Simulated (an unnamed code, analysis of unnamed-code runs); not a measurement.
# V_O (site 2) in TiAl2O5 (Cmcm): charge-transition levels and formation energies

Charge states of V_O (site 2) in TiAl2O5 (Cmcm), set against the band edges. Model: a cell of 64 host atoms with 1 O taken out.

Calculated with the unnamed code; place-levels on PBEsol runs: charge-transition levels and formation energies with image-charge correction and potential alignment at the atomic sites.

## (1) Starting point

The cell holds 63 atoms: 8 Ti, 16 Al and 39 O. Its edges and angles: a = 7.208 Å, b = 9.360 Å, c = 9.641 Å, α = 90.0°, β = 90.0°, γ = 90.0°. It derives from TiAl2O5 (space group Cmcm). Nearest the centre at fractional (0.250, 0.312, 0.433): Al11 at 1.86 Å, Al42 at 1.86 Å, Al10 at 2.00 Å, Ti2 at 2.13 Å, O48 at 2.50 Å, O17 at 2.50 Å, O29 at 2.55 Å, O24 at 2.56 Å.

Structure file:

```xyz
63
Lattice="7.2077 0.0000 0.0000 0.0000 9.3605 0.0000 0.0000 0.0000 9.6415" Properties=species:S:1:pos:R:3 pbc="T T T"
Ti    0.0000    6.4108    2.4104
Ti    1.8019    1.7306    2.4104
Ti    0.0000    2.9496    7.2311
Ti    1.8019    7.6299    7.2311
Al    0.0000    5.9978    9.1001
Al    1.8019    1.3176    9.1001
Al    0.0000    3.3626    0.5414
Al    1.8019    8.0429    0.5414
Al    0.0000    5.9978    5.3621
Al    1.8019    1.3176    5.3621
Al    0.0000    3.3626    4.2794
Al    1.8019    8.0429    4.2794
O     0.0000    7.6040    0.6435
O     1.8019    2.9237    0.6435
O     0.0000    1.7565    8.9980
O     1.8019    6.4367    8.9980
O     0.0000    1.7565    5.4643
O     1.8019    6.4367    5.4643
O     0.0000    7.6040    4.1772
O     0.0000    5.0984    1.1339
O     1.8019    0.4182    1.1339
O     0.0000    4.2620    8.5076
O     1.8019    8.9423    8.5076
O     0.0000    2.4732    2.4104
O     1.8019    7.1534    2.4104
O     0.0000    6.8873    7.2311
O     1.8019    2.2071    7.2311
O     0.0000    5.0984    3.6869
O     1.8019    0.4182    3.6869
O     0.0000    4.2620    5.9546
O     1.8019    8.9423    5.9546
Ti    3.6038    6.4108    2.4104
Ti    5.4058    1.7306    2.4104
Ti    3.6038    2.9496    7.2311
Ti    5.4058    7.6299    7.2311
Al    3.6038    5.9978    9.1001
Al    5.4058    1.3176    9.1001
Al    3.6038    3.3626    0.5414
Al    5.4058    8.0429    0.5414
Al    3.6038    5.9978    5.3621
Al    5.4058    1.3176    5.3621
Al    3.6038    3.3626    4.2794
Al    5.4058    8.0429    4.2794
O     3.6038    7.6040    0.6435
O     5.4058    2.9237    0.6435
O     3.6038    1.7565    8.9980
O     5.4058    6.4367    8.9980
O     3.6038    1.7565    5.4643
O     5.4058    6.4367    5.4643
O     3.6038    7.6040    4.1772
O     5.4058    2.9237    4.1772
O     3.6038    5.0984    1.1339
O     5.4058    0.4182    1.1339
O     3.6038    4.2620    8.5076
O     5.4058    8.9423    8.5076
O     3.6038    2.4732    2.4104
O     5.4058    7.1534    2.4104
O     3.6038    6.8873    7.2311
O     5.4058    2.2071    7.2311
O     3.6038    5.0984    3.6869
O     5.4058    0.4182    3.6869
O     3.6038    4.2620    5.9546
O     5.4058    8.9423    5.9546
```

Screening for the image-charge correction: ε∞ = (4.04, 4.01, 4.42), ε0 = (10.47, 9.50, 23.16), from a response run on this crystal (DFPT, PBEsol) at that run's own cell.

The cell's shortest repeat is 7.2 Å.

## (2) What was run first

A transition level is the Fermi level at which two charge states cost the same, so each charge needs its own total energy, at its own relaxed structure.

Random displacements of about 0.03 Å break the site symmetry at the start, so that the relaxation can reach a distorted minimum if there is one. Forces are taken at the zone centre alone. The cell holds 1 electron fewer than the neutral one, with a uniform background that keeps it neutral on the whole. The electron count is odd, so at least one spin is unpaired; this run locks the moment at 1 μB.

The sampling was tested on the host first: at the k-points planned (1x1x1 Gamma-centred) its energy lies -0.004 eV an atom from the dense-mesh value, under the bound of 0.02 eV set for this test; that bounds the host's error, not the defect's.

One state's input; the others differ in charge, spin, start and seed, and in occupations where the table says so.

Contents of qp1_M1.relax_smeared/input.yaml:

```yaml
crystal:
  lattice:
    - [3.60384442, 0.0, 0.0]
    - [0.0, 9.36046467, 0.0]
    - [0.0, 0.0, 9.64149422]
  atoms:
    - { symbol: Ti, position: [0.0, 0.68488545, 0.25] }
    - { symbol: Ti, position: [0.5, 0.18488545, 0.25] }
    - { symbol: Ti, position: [0.0, 0.31511455, 0.75] }
    - { symbol: Ti, position: [0.5, 0.81511455, 0.75] }
    - { symbol: Al, position: [0.0, 0.6407625, 0.94385021] }
    - { symbol: Al, position: [0.5, 0.1407625, 0.94385021] }
    - { symbol: Al, position: [0.0, 0.3592375, 0.05614979] }
    - { symbol: Al, position: [0.5, 0.8592375, 0.05614979] }
    - { symbol: Al, position: [0.0, 0.6407625, 0.55614979] }
    - { symbol: Al, position: [0.5, 0.1407625, 0.55614979] }
    - { symbol: Al, position: [0.0, 0.3592375, 0.44385021] }
    - { symbol: Al, position: [0.5, 0.8592375, 0.44385021] }
    - { symbol: O, position: [0.0, 0.81235059, 0.06674334] }
    - { symbol: O, position: [0.5, 0.31235059, 0.06674334] }
    - { symbol: O, position: [0.0, 0.18764941, 0.93325666] }
    - { symbol: O, position: [0.5, 0.68764941, 0.93325666] }
    - { symbol: O, position: [0.0, 0.18764941, 0.56674334] }
    - { symbol: O, position: [0.5, 0.68764941, 0.56674334] }
    - { symbol: O, position: [0.0, 0.81235059, 0.43325666] }
    - { symbol: O, position: [0.5, 0.31235059, 0.43325666] }
    - { symbol: O, position: [0.0, 0.5446787, 0.11760341] }
    - { symbol: O, position: [0.5, 0.0446787, 0.11760341] }
    - { symbol: O, position: [0.0, 0.4553213, 0.88239659] }
    - { symbol: O, position: [0.5, 0.9553213, 0.88239659] }
    - { symbol: O, position: [0.0, 0.2642156, 0.25] }
    - { symbol: O, position: [0.5, 0.7642156, 0.25] }
    - { symbol: O, position: [0.0, 0.7357844, 0.75] }
    - { symbol: O, position: [0.5, 0.2357844, 0.75] }
    - { symbol: O, position: [0.0, 0.5446787, 0.38239659] }
    - { symbol: O, position: [0.5, 0.0446787, 0.38239659] }
    - { symbol: O, position: [0.0, 0.4553213, 0.61760341] }
    - { symbol: O, position: [0.5, 0.9553213, 0.61760341] }
  supercell: [2, 1, 1]
  defects: [{ vacancy: 19 }]
total_charge: 1
basis:
  ecutwfc: 420
  xc_grid: 2
hamiltonian:
  xc: pbesol
kpoints:
  mp_grid: { grid: [1, 1, 1] }
magnetization:
  spin_polarized: true
  initial_magnetization: 1
  spin_locking: { lock_magnetization: hard }
scf:
  occupations: { method: fermi_dirac, width: 0.01 }
  max_iter: 80
output:
  forces: true
  charged_corrections: { epsilon: [4.04, 4.01, 4.42], static_epsilon: [10.47, 9.5, 23.16] }
relax:
  f_tol: 0.01
  max_steps: 80
  random_displacement: { amplitude: 0.03, seed: 7 }
checkpoint:
  write: "../qp1_M1.relax_smeared.run"
  compress: false
  write_wavefunctions: true
  write_every: 100000
```

Started as:

```
$ dft run input.yaml --threads 4 --pin off --max-ram 7536MiB --backend cpu --events-out ev --progress --plain --runs-dir out
```

The run of this state that the levels use, under PBEsol:

Contents of qp1_M1.point/input.yaml:

```yaml
crystal:
  checkpoint: "../qp1_M1.relax_smeared.run"
  host: checkpoint
total_charge: 1
basis:
  ecutwfc: 420
  xc_grid: 2
hamiltonian:
  xc: pbesol
kpoints:
  mp_grid: { grid: [1, 1, 1] }
magnetization:
  spin_polarized: true
  initial_magnetization: 1
  spin_locking: { lock_magnetization: hard }
scf:
  occupations: { method: fermi_dirac, width: 0.01 }
  max_iter: 80
output:
  forces: true
  eigenvalues: true
  charged_corrections:
    epsilon: [4.04, 4.01, 4.42]
    static_epsilon: [10.47, 9.5, 23.16]
    defect_position: [0.25, 0.312351, 0.433257]
  eigenstates: { localisation: true }
  populations: true
  efg: {}
checkpoint:
  read: "../qp1_M1.relax_smeared.run"
  write: "../qp1_M1.point.run"
  compress: false
  write_wavefunctions: false
  write_every: 100000
```

Relaxations under PBEsol at the zone centre alone; times on 4 threads of Intel Xeon Platinum 8259CL at 2.50GHz (Skylake/Cascade Lake), shared host:

```csv
charge,moment (μB),occupations,outcome,steps,largest displacement against the far atoms (Å),time
+1,1,fermi-dirac,converged,6,0.17,46 s
0,0,fermi-dirac,converged,7,0.07,23 s
0,2,fermi-dirac,converged,6,0.16,54 s
```

Single points under PBEsol at the zone centre alone; times on 4 threads of Intel Xeon Platinum 8259CL at 2.50GHz (Skylake/Cascade Lake), shared host:

| charge | moment (μB) | occupations | outcome | time |
| --- | --- | --- | --- | --- |
| +1 | 1 | fermi-dirac | converged | 14 s |
| 0 | 0 | fermi-dirac | converged | 4 s |
| 0 | 2 | fermi-dirac | converged | 15 s |

Distances (Å) from the ideal centre to the nearest atoms after relaxation with PBEsol:

| charge | moment (μB) | 1. | 2. | 3. | 4. | 5. | 6. |
| --- | --- | --- | --- | --- | --- | --- | --- |
| 0 | 0 | Al 1.82 | Al 1.83 | Al 2.05 | Ti 2.10 | O 2.47 | O 2.47 |
| 0 | 2 | Al 1.92 | Al 1.93 | Al 2.16 | Ti 2.16 | O 2.38 | O 2.38 |
| +1 | 1 | Al 1.92 | Al 1.93 | Al 2.16 | Ti 2.18 | O 2.38 | O 2.38 |

## (3) Placing the levels, PBEsol

A charged cell interacts with its images and the background, and its potential has another zero than the host's. place-levels removes the first by a point-charge model, screened by the static dielectric constant since the ions have relaxed around the charge, and the second by comparing potentials at atoms far from the defect.

The host is a run of the defect-free crystal in the same cutoffs, grids and k-points, so that basis and sampling errors cancel in part in the differences. Its band edges come from a run of the primitive cell that searches the zone for them. The host is run in a cell of 32 atoms on a matching mesh. Chemical potentials are energies per atom of O (O2 molecule), run with the same functional and cutoff.

Contents of levels.point.yaml:

```yaml
host:
  run: host.point.run
  levels_from: { run: edges.point.run }
states: [qp1_M1.point.run, q0.point.run, q0_M2.point.run]
geometry_from:
  qp1_M1.point.run: qp1_M1.relax_smeared.run
  q0.point.run: q0.relax_smeared.run
  q0_M2.point.run: q0_M2.relax_smeared.run
  host.point.run: host.relax.run
chemical_potentials:
  O:
    energy: -558.282649
    dataset: "<sha256 of the dataset>"
epsilon: [4.04, 4.01, 4.42]
static_epsilon: [10.47, 9.5, 23.16]
vertical:
  - { from: qp1_M1.point.run, to: qp1_M1.point_neutral.run }
```

Started as:

```
$ dft place-levels levels.point.yaml -- --threads 4 --pin off --max-ram 7536MiB
```

Numbers of over 12 decimals in the logs are rounded to 6 here.

Log:

```text
[... repeated set-up lines and file paths are left out, and long positions are rounded to six places ...]
(+1/0) 2.689 eV above the valence edge, 0.327 eV under the conduction edge
formation energy of charge +1: +3.725 eV with the Fermi level at the valence edge
formation energy of charge 0: +6.414 eV with the Fermi level at the valence edge
vertical +1 to 0: no energy, since no alignment is typed
  the change from vertical[0].from (qp1_M1.point.run) to vertical[0].to (qp1_M1.point_neutral.run): by its potential at epsilon [4.04, 4.01, 4.42] it stands at 0.250 0.292 0.398, with an rms radius of about 3.7 Å (1.9 2.0 2.4 Å across the planes of the cell's [...]
  edges by pbesol of host.levels_from (edges.point.run), its mesh sampled to repeats of 28.83 Å (the valence edge -0.005 eV and the conduction edge -0.029 eV from those of the host's own run), gap 3.015 eV; the host is sampled to repeats of 7.21 Å
  the defect's cells are sampled to repeats of 7.21 Å, like sampling
  charge +1: -50158.0155 eV with its correction of +0.008 eV, at epsilon [10.47, 9.5, 23.16], aligned at sites: -0.1613 eV, mean over 46 atomic sites at or beyond 3.60 Å from the host's site at [0.2500, 0.3124, 0.4328] by the defect at [0.2500, 0.3124, [...]
  charge 0: +0.000 eV for its dipole among its images, +0.019 omitted
  charge 0: states[2] (q0_M2.point.run) stands 0.271 eV higher, with a moment of 2.00 μB against 0.00
  of states[0] (qp1_M1.point.run): it parts from the run at its places by a charge that spreads by about 1.9 Å along one vector (1.2 Å or more is wide), by its potential at epsilon [4.04, 4.01, 4.42], taken for that of held ions (one typed too small widens [...]
  of states[1] (q0.point.run): its only k-point is the zone centre, where a defect's energies can be off by tenths of an eV or more: see "From the zone centre to a mesh" in the quickstart; [...]
  of states[2] (q0_M2.point.run): its only k-point is the zone centre, where a defect's energies can be off by tenths of an eV or more: see "From the zone centre to a mesh" in the quickstart; [...]
  of vertical[0].from (qp1_M1.point.run): its only k-point is the zone centre, where a defect's energies can be off by tenths of an eV or more: see "From the zone centre to a mesh" in the quickstart; [...]
  vertical[0].to (qp1_M1.point_neutral.run): levels filled in part (TS 0.014 eV): its energy is of no whole electron's
  of vertical[0].to (qp1_M1.point_neutral.run): its only k-point is the zone centre, where a defect's energies can be off by tenths of an eV or more: see "From the zone centre to a mesh" in the quickstart; [...]
```

Elapsed: 0.35 s, on 4 threads of Intel Xeon Platinum 8259CL at 2.50GHz (Skylake/Cascade Lake), shared host.

Levels between the charges placed, in eV above the valence top:

```
        gap (eV)  (+1/0)
PBEsol      3.02    2.69
```

Corrections by state:

```csv
charge,moment (μB),image terms and alignment (eV),band filling (eV),ε used,"over the lowest of its charge, as the program ranks them, band filling apart (eV)"
+1,1.0,0.008,-,"principal values (9.50, 10.47, 23.16)",0.000
0,0.0,0.000,-,-,0.000
0,2.0,0.000,-,-,0.271
```

The charged structures listed were also run neutral, and place-levels reads from each pair, by the potential or the spins, how wide the charge is by which they differ; that can be the carrier of either run.

| charge | rms radius (Å) | spread where it is widest against the cell (Å) | wide from (Å) | reading |
| --- | --- | --- | --- | --- |
| +1 | 3.7 | 1.91 | 1.25 | wide |

The neutral runs of these pairs need not share the spin of the lowest neutral state, and very wide values only mean spread over the cell.

From the program's caveats on the states, each cut to its opening words:

- charge +1 (1 μB): it parts from the run at its places by a charge that spreads by about 1.9 Å along one vector (1.2 Å or more is wide), by its potential at epsilon [4.04, 4.01, [...]
- charge +1 (1 μB), 0, 0 (2 μB): its only k-point is the zone centre, where a defect's energies can be off by tenths of an eV or more
- charge +1 (1 μB): its displacements don't fall off away from the defect: farther atoms stand 0.034 Å off the host's places
- charge +1 (1 μB), 0 (2 μB): flagged: stability check not made
- charge 0: its displacements don't fall off away from the defect: farther atoms stand 0.012 Å off the host's places
- charge 0 (2 μB): its alignment with the host at atomic sites is doubtful: the mean over the far sites moves by -0.0560 eV from their farther parts to their nearer, more than [...]
- charge 0 (2 μB): its displacements don't fall off away from the defect: farther atoms stand 0.043 Å off the host's places

Chemical potentials of the elements' reference phases, run alike. Formation energy by charge state (elemental references; gap 3.02 eV):

```csv
charge,at valence top (eV),at conduction bottom (eV),correction included (eV)
+1,3.73,6.74,0.01
0,6.41,6.41,0.00
```

(Fermi level (eV), lowest formation energy (eV)): (0.00, 3.73), (0.27, 4.00), (0.55, 4.27), (0.82, 4.55), (1.10, 4.82), (1.37, 5.09), (1.65, 5.37), (1.92, 5.65), (2.19, 5.92), (2.47, 6.19), (2.74, 6.41), (3.02, 6.41)

## (4) What came out

```
gap of the host                                                             : 3.02 eV (PBEsol)
level (plus 1/0)                                                            : 2.69 eV above the valence top
lowest of the charges placed, just above the valence top (0.02 eV)          : +1
lowest of the charges placed, just below the conduction bottom (0.02 eV)    : 0
lowest formation energy at mid-gap of the charges run, elemental references : 5.23 eV
```

In words: Of the charges placed (0 and +1), the lowest changes at 2.69 eV (+1/0) above the valence top, in a gap of 3.02 eV. Charges above +1 and below 0 were not placed, so these runs say nothing of levels that involve them. States placed: +1 at 1 μB; 0 at 0 μB and 2 μB. Other spin states or structures, where not listed, weren't placed. The program doubts the alignment of potentials for at least one state, a sign that the cell is small. What this leaves open: sampling at the zone centre alone can move energies of charged and open-shell states by tenths of an eV or more in cells of this size; the images are only 7.2 Å apart; PBEsol makes the gap too small and tends to spread out bound carriers; where a gas molecule sets a chemical potential or the host's formation energy, its binding is uncorrected.

[Logs are printed without paths, hosts, clocks, repeated set-up lines and the standing remarks that a program may print on its own settings, such as how far it seeks lower states.]

[Hosts, paths, dates, database ids (printed as entryN), source tags and the programs' standing remarks are cut or masked in the printed files.]

[Where a table of states has a column of steps, it counts the stored structures, which are thinned; the runs took as many ionic steps or more.]

[A defect's name tells the site on which it was built; relaxed atoms can leave that site.]

[For some hosts the program warned that the k-mesh of the response run may be too coarse for force constants and the static dielectric constant; such warnings are not shown here.]
